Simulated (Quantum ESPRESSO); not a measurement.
Entries from a set of simulations; values are calculated unless marked as measured.

```
! title: TiC (Fm-3m): what a setting does to the phonons
! method: DFT LDA, scalar-relativistic, plane waves, PseudoDojo norm-conserving pseudopotentials
! program: Quantum ESPRESSO 7.5
! settings of one run: cutoff 92 Ry, 16×16×16 k-mesh, Marzari-Vanderbilt occupations, smearing width 0.02 Ry, response threshold 1.00e-18, q point (0, 0, 0)
! notes: The database entry behind the starting cell differs from later determinations by our own check (0.1 to 0.3 % short, probably kX units). These are harmonic frequencies at zero temperature: anharmonic shifts and linewidths and thermal expansion are left out. In a metal the frequencies hang on the k mesh and the smearing, most of all near Kohn anomalies.
! space group after relaxation: Fm-3m
! volume per atom: 9.68 Å³
! highest optical zone-centre mode (no LO-TO term): 552.2 cm⁻¹
! imaginary optical modes at the zone centre (no q mesh in this session): none
! shift between the two tightest values of k divisions: 3.0 cm⁻¹
CELL_PARAMETERS angstrom
-2.13146 0.00000 2.13146
0.00000 2.13146 2.13146
-2.13146 2.13146 0.00000
ATOMIC_POSITIONS crystal
Ti 0.00000 0.00000 0.00000
C 0.50000 0.50000 0.50000
```

Wall times in the study that this comes from, which may hold more runs than are used here (LDA, TiC, 2 atoms), on shared hosts:

| program | run | k-mesh | cutoff | hardware | runs | wall time |
| --- | --- | --- | --- | --- | --- | --- |
| Quantum ESPRESSO's pw.x | SCF | 4×4×4 to 16×16×16 | 92 Ry | 8 MPI ranks of Arm Neoverse V1 | 8 | 1.7 to 17 s each |
| Quantum ESPRESSO's pw.x | cell relaxation | 14×14×14 | 110 Ry | 8 MPI ranks of Arm Neoverse V1 | 1 | 56 s |
| Quantum ESPRESSO's ph.x | phonons by linear response | 16×16×16 | 92 Ry | 8 MPI ranks of Arm Neoverse V1 | 2 | 1.9 min each |
| Quantum ESPRESSO's dynmat.x | zone-centre modes, IR and Raman | 16×16×16 | 92 Ry | 1 thread of Arm Neoverse V1 | 1 | 0.45 s |
| Quantum ESPRESSO's ph.x | phonons by linear response (altered settings) | 4×4×4 to 14×14×14 | 92 Ry | 8 MPI ranks of Arm Neoverse V1 | 6 | 9.9 to 84 s each |

Each time is that of one step. Some steps read the files of earlier runs, which need not all be listed here.

[Host names and launcher messages were left out of these logs when they were recorded.]

[Logs are printed without paths, hosts, clocks, repeated set-up lines and the standing remarks that a program may print on its own settings, such as how far it seeks lower states.]

[Hosts, paths, dates, database ids (printed as entryN), source tags and the programs' standing remarks are cut or masked in the printed files.]
